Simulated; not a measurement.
# Sn2SbS2I3 (Cmcm): band gap by G0W0 on LDA

Wanted: the gap of Sn2SbS2I3 (Cmcm) with a many-body correction, and the time that it takes.

Program: an electronic-structure code. Level of theory: LDA, then G0W0 on it, plane waves, PAW. Results are calculated unless marked as measured.

### Step 1. The starting structure

The structure is orthorhombic, space group Cmcm (No. 63). Conventional cell: a = 4.349 Å, b = 14.465 Å, c = 16.048 Å, α = 90.00°, β = 90.00°, γ = 90.00°. Nearest to Sn lie 3 S at 2.62 to 2.78 Å and 2 I at 3.42 Å. Nearest to Sb lie 2 S at 2.81 Å and 6 I at 3.03 to 3.49 Å. Nearest to S lie 3 Sn at 2.62 to 2.78 Å and 1 Sb at 2.81 Å. I has 2 Sn at 3.42 Å and 2 Sb at 3.49 Å nearest. I has 2 Sb at 3.03 Å nearest. Farther neighbours and most contacts between anions are not listed.

Coordinates:

```cif
data_structure
_symmetry_space_group_name_H-M 'P 1'
_symmetry_Int_Tables_number 1
_cell_length_a 7.5523
_cell_length_b 7.5523
_cell_length_c 16.0479
_cell_angle_alpha 90.000
_cell_angle_beta 90.000
_cell_angle_gamma 146.535
_cell_volume 504.74
loop_
_atom_site_label
_atom_site_type_symbol
_atom_site_fract_x
_atom_site_fract_y
_atom_site_fract_z
_atom_site_occupancy
Sn1 Sn 0.86676 0.13324 0.47930 1
Sn2 Sn 0.13324 0.86676 0.97930 1
Sn3 Sn 0.13324 0.86676 0.52070 1
Sn4 Sn 0.86676 0.13324 0.02070 1
Sb5 Sb 0.79587 0.20413 0.75000 1
Sb6 Sb 0.20413 0.79587 0.25000 1
S7 S 0.27125 0.72875 0.08539 1
S8 S 0.27125 0.72875 0.41461 1
S9 S 0.72875 0.27125 0.58539 1
S10 S 0.72875 0.27125 0.91461 1
I11 I 0.56732 0.43268 0.13242 1
I12 I 0.43268 0.56732 0.63242 1
I13 I 0.85018 0.14982 0.25000 1
I14 I 0.43268 0.56732 0.86758 1
I15 I 0.56732 0.43268 0.36758 1
I16 I 0.14982 0.85018 0.75000 1
```

The cell and positions are those that the Materials Project relaxed with its own functionals (PBE, PBE+U or r2SCAN), kept fixed. Spin-orbit coupling is left out unless a step names it. The default PAW set here is soft_2. Its files were made with PBE.

### Step 2. Bands along the symmetry lines

Levels along a band path and on the mesh show where this functional puts the band edges.

This step: DFT, LDA, plane waves, PAW.

input.yaml

```yaml
crystal:
  lattice:
    - [2.174357, -7.232554, 0.0]
    - [2.174357, 7.232554, 0.0]
    - [0.0, 0.0, 16.047896]
  atoms:
    - { symbol: Sn, position: [0.866762, 0.133238, 0.479299] }
    - { symbol: Sn, position: [0.133238, 0.866762, 0.979299] }
    - { symbol: Sn, position: [0.133238, 0.866762, 0.520701] }
    - { symbol: Sn, position: [0.866762, 0.133238, 0.020701] }
    - { symbol: Sb, position: [0.795872, 0.204128, 0.75] }
    - { symbol: Sb, position: [0.204128, 0.795872, 0.25] }
    - { symbol: S, position: [0.271246, 0.728754, 0.085388] }
    - { symbol: S, position: [0.271246, 0.728754, 0.414612] }
    - { symbol: S, position: [0.728754, 0.271246, 0.585388] }
    - { symbol: S, position: [0.728754, 0.271246, 0.914612] }
    - { symbol: I, position: [0.567315, 0.432685, 0.132419] }
    - { symbol: I, position: [0.432685, 0.567315, 0.632419] }
    - { symbol: I, position: [0.850178, 0.149822, 0.25] }
    - { symbol: I, position: [0.432685, 0.567315, 0.867581] }
    - { symbol: I, position: [0.567315, 0.432685, 0.367581] }
    - { symbol: I, position: [0.149822, 0.850178, 0.75] }
kpoints:
  mp_grid: { grid: [6, 6, 2] }
  band_path:
    path:
      - [[0.0, 0.0, 0.0], [-0.5, 0.5, 0.0], [-0.27259531, 0.72740469, 0.0]]
      - [[0.27259531, 0.27259531, 0.0], [0.0, 0.0, 0.0], [0.0, 0.0, 0.5], [0.27259531, 0.27259531, 0.5]]
      - [[-0.27259531, 0.72740469, 0.5], [-0.5, 0.5, 0.5], [-0.5, 0.5, 0.0]]
      - [[0.0, 0.0, 0.0], [0.0, 0.5, 0.0], [0.0, 0.5, 0.5], [0.0, 0.0, 0.5], [-0.5, 0.5, 0.5]]
    npoints: 10
hamiltonian:
  xc: lda
scf:
  occupations: { method: fermi_dirac, width: 0.02 }
  n_extra_bands: 9
output:
  eigenvalues: true
```

Run with:

```bash
> dft run input.yaml --threads 16 --pin off --max-ram 82944MiB --backend cuda --events-out ev --progress --plain --runs-dir out --devices 1 --max-vram 78GiB
```

Numbers of over 12 decimals in the logs are rounded to 6 here.

The program printed:

```text
scf.n_extra_bands = 9 over 106 filled bands (N_el = 212.0): the run solves 115 bands
GPUs: using 1 of 1 available (devices: 1).
Engine: dft, aarch64-unknown-linux-gnu
Pseudopotentials: kind: paw
Pseudopotential: Sn, paw, valence charge 14, recommended cutoff 420 eV (normal), Sn.paw
Pseudopotential: Sb, paw, valence charge 15, recommended cutoff 420 eV (normal), Sb.paw
Pseudopotential: S, paw, valence charge 6, recommended cutoff 420 eV (normal), S.paw
Pseudopotential: I, paw, valence charge 17, recommended cutoff 420 eV (normal), I.paw
Functional definition: SPW92
  exchange = slater_x
  correlation = pw_c
concurrent solve slots: 13 of 16 are kept, ahead of what memory takes: no pass of the eigensolver takes more rounds on 13
device memory: the entry about to start is reckoned to put 18.0 GiB on a device that reports 118.7 GiB free (of which the cap on the GPU budget leaves the run 78.0 GiB)
GPU FFT provider: cuFFT
GPU libraries: cuBLAS 13.8.1, cuFFT 12.4.0, cuSOLVER 12.3.2
GPU matrix products: emulated (plane waves: as basis.precision tells), large ones in fixed point in workspaces of 1.00 GiB
Crystal: 16 atoms, lattice volume = 504.743 Å³
Basis set: ecut = 420 eV, 9907 PW (Γ)
Bands: 115, of which v1, the nominal top of the filled ones, is band 106 counted from 1 (105 counted from 0)
Symmetry: 8 space group operations
Space group: Cmcm (ITA 63), of the structure as read, at distance tolerance 8.0e-5 Å
k-points: 26 of 72
Non-local potential: Sn, projectors of the file, l = 0: 2, l = 1: 2, l = 2: 2, l = 3: 2
Non-local potential: Sb, projectors of the file, l = 0: 2, l = 1: 2, l = 2: 2, l = 3: 2
Non-local potential: S, projectors of the file, l = 0: 2, l = 1: 2, l = 2: 2
Non-local potential: I, projectors of the file, l = 0: 2, l = 1: 2, l = 2: 2, l = 3: 2
PAW form: soft (Blöchl's): semilocal exchange-correlation on the pseudo side does not see the compensation charge
PAW frozen core: Sn, regenerated for the run's functional, and the local potential with it (the file was generated under x = pbe(κ = 0.804, μ = 0.219515), c = pbe(β = 0.066725))
PAW frozen core: Sb, regenerated for the run's functional, and the local potential with it (the file was generated under x = pbe(κ = 0.804, μ = 0.219515), c = pbe(β = 0.066725))
PAW frozen core: S, regenerated for the run's functional, and the local potential with it (the file was generated under x = pbe(κ = 0.804, μ = 0.219515), c = pbe(β = 0.066725))
PAW frozen core: I, regenerated for the run's functional, and the local potential with it (the file was generated under x = pbe(κ = 0.804, μ = 0.219515), c = pbe(β = 0.066725))
PAW one-centre angular grid: Sn, 590 points (default); XC on 64 Gauss nodes
PAW one-centre angular grid: Sb, 590 points (default); XC on 64 Gauss nodes
PAW one-centre angular grid: S, 110 points (default); XC on 64 Gauss nodes
PAW one-centre angular grid: I, 590 points (default); XC on 64 Gauss nodes
Initial density: superposition of atomic densities (neutral atoms: chi_scale 0, normalization atom), corrected by the library's trained network
Initial wavefunctions: pseudopotential atomic-orbital guess
GPU buffer pool allocated for 314928 grid points (all kernels)
GPU transforms: local potential and band sums: pruned to the plane-wave sphere, on 54×54×108
Functional: x = slater, c = lda
SCF iter   1: F=—  HF=-83808.429937 eV  |F-HF|=—  |Δ(HF+E_count)|=         —  Δρ=5.43e-3  dr2=1.40e-1  ethr=1.77e-3  ⟨swp⟩=6.9  Hψ=12673  notcnv=0
preconditioner: auto → Resta (q_TF=auto, 2.361 Å⁻¹)  ε∞=6.1  [insulator: Δε(μ)=0.549 eV  Ē_g=7.026 eV  σ=0.020 eV  W_gap=1.00  n_scr=116 (ndim 8)  ℏωp=15.9 eV  f_vac=0.019  D(μ)=0.00/eV (n_scr^D=0)  ε∞_Penn≈6.1]
SCF iter   2: F=—  HF=-83808.386577 eV  |F-HF|=—  |Δ(HF+E_count)|=   4.34e-2  Δρ=2.83e-3  dr2=2.79e-2  ethr=6.58e-5  ⟨swp⟩=2.4  Hψ=5812  notcnv=0  defer=98
SCF iter   3: F=—  HF=-83808.379058 eV  |F-HF|=—  |Δ(HF+E_count)|=   7.52e-3  Δρ=5.70e-4  dr2=2.55e-3  ethr=1.32e-5  ⟨swp⟩=2.0  Hψ=5004  notcnv=0  defer=98
SCF iter   4: F=—  HF=-83808.378924 eV  |F-HF|=—  |Δ(HF+E_count)|=   1.34e-4  Δρ=1.75e-4  dr2=2.10e-4  ethr=1.21e-6  ⟨swp⟩=2.0  Hψ=3904  notcnv=0  defer=98
SCF iter   5: F=—  HF=-83808.377702 eV  |F-HF|=—  |Δ(HF+E_count)|=   1.22e-3  Δρ=3.55e-5  dr2=1.02e-5  ethr=9.89e-8  ⟨swp⟩=2.0  Hψ=4376  notcnv=0  defer=98
SCF iter   6: F=—  HF=-83808.379336 eV  |F-HF|=—  |Δ(HF+E_count)|=   1.63e-3  Δρ=1.15e-5  dr2=1.10e-6  ethr=4.83e-9  ⟨swp⟩=2.0  Hψ=4868  notcnv=0  defer=98
SCF iter   7: F=—  HF=-83808.379336 eV  |F-HF|=—  |Δ(HF+E_count)|=   1.14e-7  Δρ=4.19e-6  dr2=1.56e-7  ethr=5.18e-10  ⟨swp⟩=2.0  Hψ=4868  notcnv=0  defer=98
SCF iter   8: F=-83808.379336 eV  HF=-83808.379336 eV  |F-HF|=3.23e-9  |Δ(HF+E_count)|=   1.53e-8  Δρ=1.15e-6  dr2=1.38e-8  ethr=4.72e-11  ⟨swp⟩=9.1  Hψ=11684  notcnv=0
SCF 1 converged in 8 iterations: F = -83808.379336 eV  dr2 = 1.38e-8
  greatest PAW one-centre occupation: 1.000 electrons in one spin orbital (limit 2), on the I atom at site 15 (counted from 0), in its partial waves of l = 2
concurrent solve slots: 15 of 16 are kept, ahead of what memory takes: no pass of the eigensolver takes more rounds on 15
device memory: the entry about to start is reckoned to put 16.5 GiB on a device that reports 118.7 GiB free (of which the cap on the GPU budget leaves the run 78.0 GiB)
NSCF: frozen V_eff on 114 k-points
SCF converged after 8 iterations
Free energy (F): -83808.379336 eV
Harris-Foulkes:  -83808.379336 eV  (|F-HF|=3.23e-9)
Internal energy: -83808.379336 eV  (E = F + TS)
E sigma→0 (E₀):  -83808.379336 eV
Entropy (-TS):   -0.000000 eV (-0.000 meV/atom)
Fermi energy:    6.871781 eV
--- Per-component energies (eV) ---
  E_band       = -3152.749429
  E_kinetic    = 2716.088617
  E_local      = -19658.674135  (includes V_loc(G=0)·N_el)
  E_nonlocal   = 215.834646
  E_hartree    = 10097.726093
  E_xc         = -2938.464304
  E_vxc        = -1707.593288  (∫ρ·V_xc dr)
  E_paw        = -55045.367910  (= ΣΔE_a)
  E_vpaw       = -4913.860921  (= ΣTr[D̂ρ^β])
  E_aug_tail   = 0.000319  (compensation charges beyond the density's cutoff)
  E_ewald      = -19203.639984
  E_core_change = 8.117320  (= ΣΔE_core)
  E_smearing   = -0.000000  (= −TS)
  E_closure    = -0.000000  (closes the sum)
  Σ components = -83808.379336   (vs F -83808.379336, Δ=0.00e0)
--- Band table (eV; the first three rows and the last of 26) ---
  k-point 0: bands = [... 102 lower, 6.0010, 6.1514, 6.3617, 6.4076, 7.4432, 7.8876, 7.9443, 8.0061, ... 5 higher]
  k-point 1: bands = [... 102 lower, 5.9213, 5.9213, 6.4048, 6.4048, 7.7457, 7.7457, 7.9712, 7.9712, ... 5 higher]
  k-point 2: bands = [... 102 lower, 5.8507, 6.3059, 6.3757, 6.4569, 7.5802, 7.7546, 7.9826, 8.2003, ... 5 higher]
  k-point 25: bands = [... 102 lower, 6.0843, 6.0843, 6.4483, 6.4483, 7.2951, 7.2951, 7.7179, 7.7179, ... 5 higher]
```

Elapsed: 5.9 s, on 1 × NVIDIA GB200 (shared by 2 runs) with 16 threads of Arm Neoverse V2, shared host; peak memory 1.3 GiB.

Reading the cycles: dr2 is the Hartree energy of the density residual (eV), the measure of convergence; HF is the Harris–Foulkes estimate of the energy, which meets the free energy F at convergence.

This step gave:

| Quantity | Value |
| --- | --- |
| filled bands | 106 |
| gap | 0.5614 eV |
| valence top at | k = (-0.450, 0.450, 0.000) |
| conduction bottom at | Y |
| least direct gap | 0.5615 eV |

Over mesh and path the gap is 0.561 eV, from k = (-0.450, 0.450, 0.000) to k = (-0.500, 0.500, 0.000), and equal within 1 meV to the least direct gap at k = (-0.500, 0.500, 0.000).

Electronic bands along the path, in eV, zero at the top of the highest nominally filled band:

| point | band 103 | band 104 | band 105 | band 106 | band 107 | band 108 | band 109 | band 110 |
| --- | --- | --- | --- | --- | --- | --- | --- | --- |
| Γ | -0.58 | -0.43 | -0.22 | -0.18 | 0.86 | 1.30 | 1.36 | 1.42 |
| halfway | -0.62 | -0.40 | -0.31 | -0.05 | 0.89 | 1.03 | 1.20 | 1.35 |
| Y | -0.54 | -0.45 | -0.36 | 0.00 | 0.56 | 1.03 | 1.06 | 1.22 |
| halfway | -0.84 | -0.68 | -0.54 | -0.38 | 1.37 | 1.52 | 1.58 | 1.77 |
| C0 | -0.77 | -0.75 | -0.73 | -0.57 | 1.36 | 1.55 | 1.80 | 1.81 |
| jump to Σ0 | -0.77 | -0.75 | -0.73 | -0.57 | 1.36 | 1.55 | 1.80 | 1.81 |
| halfway | -0.66 | -0.24 | -0.20 | -0.17 | 1.11 | 1.20 | 1.52 | 1.70 |
| Γ | -0.58 | -0.43 | -0.22 | -0.18 | 0.86 | 1.30 | 1.36 | 1.42 |
| halfway | -0.63 | -0.55 | -0.20 | -0.17 | 0.96 | 1.30 | 1.37 | 1.41 |
| Z | -0.66 | -0.66 | -0.18 | -0.18 | 1.16 | 1.16 | 1.39 | 1.39 |
| halfway | -0.38 | -0.38 | -0.27 | -0.27 | 1.21 | 1.21 | 1.65 | 1.65 |
| A0 | -0.86 | -0.86 | -0.62 | -0.62 | 1.62 | 1.62 | 1.71 | 1.71 |
| jump to E0 | -0.86 | -0.86 | -0.62 | -0.62 | 1.62 | 1.62 | 1.71 | 1.71 |
| halfway | -0.79 | -0.79 | -0.38 | -0.38 | 1.42 | 1.42 | 1.66 | 1.66 |
| T | -0.50 | -0.50 | -0.13 | -0.13 | 0.71 | 0.71 | 1.13 | 1.13 |
| halfway | -0.52 | -0.48 | -0.27 | -0.04 | 0.60 | 0.90 | 1.08 | 1.20 |
| Y | -0.54 | -0.45 | -0.36 | 0.00 | 0.56 | 1.03 | 1.06 | 1.22 |
| jump to Γ | -0.58 | -0.43 | -0.22 | -0.18 | 0.86 | 1.30 | 1.36 | 1.42 |
| halfway | -0.71 | -0.29 | -0.26 | -0.19 | 1.04 | 1.33 | 1.61 | 1.66 |
| S | -0.68 | -0.63 | -0.57 | -0.49 | 1.42 | 1.52 | 1.53 | 1.75 |
| halfway | -0.68 | -0.64 | -0.54 | -0.49 | 1.47 | 1.50 | 1.54 | 1.70 |
| R | -0.75 | -0.75 | -0.46 | -0.46 | 1.49 | 1.49 | 1.62 | 1.62 |
| halfway | -0.44 | -0.44 | -0.29 | -0.29 | 1.25 | 1.25 | 1.65 | 1.65 |
| Z | -0.66 | -0.66 | -0.18 | -0.18 | 1.16 | 1.16 | 1.39 | 1.39 |
| halfway | -0.63 | -0.63 | -0.14 | -0.14 | 1.01 | 1.01 | 1.27 | 1.27 |
| T | -0.50 | -0.50 | -0.13 | -0.13 | 0.71 | 0.71 | 1.13 | 1.13 |

[end of part 1 of 2]

[Paths, hosts, dates, memory and timing lines, banners, echoed tables and standing remarks are left out of the program output.]

[Logs are printed without paths, hosts, clocks, repeated set-up lines and the standing remarks that a program may print on its own settings, such as how far it seeks lower states.]

[Runs of the session that timed out or met a known fault of the program may be left out.]

[Cells called generated may have been cut or substituted from an entry of the Crystallography Open Database or the Materials Project.]

[Hosts, paths, dates, database ids (printed as entryN), source tags and the programs' standing remarks are cut or masked in the printed files.]

[Where an RPA ε∞ is given, it is that of the G0W0 mesh and is not shown converged in it. Names of k-points follow the symmetry that the program found, which can be lower than the space group named. Band edges on a path are those of the sampled points; other points can move an edge, and change direct to indirect where valleys lie close.]

[Hybrid gaps are those of their k-mesh and are not shown converged in it.]
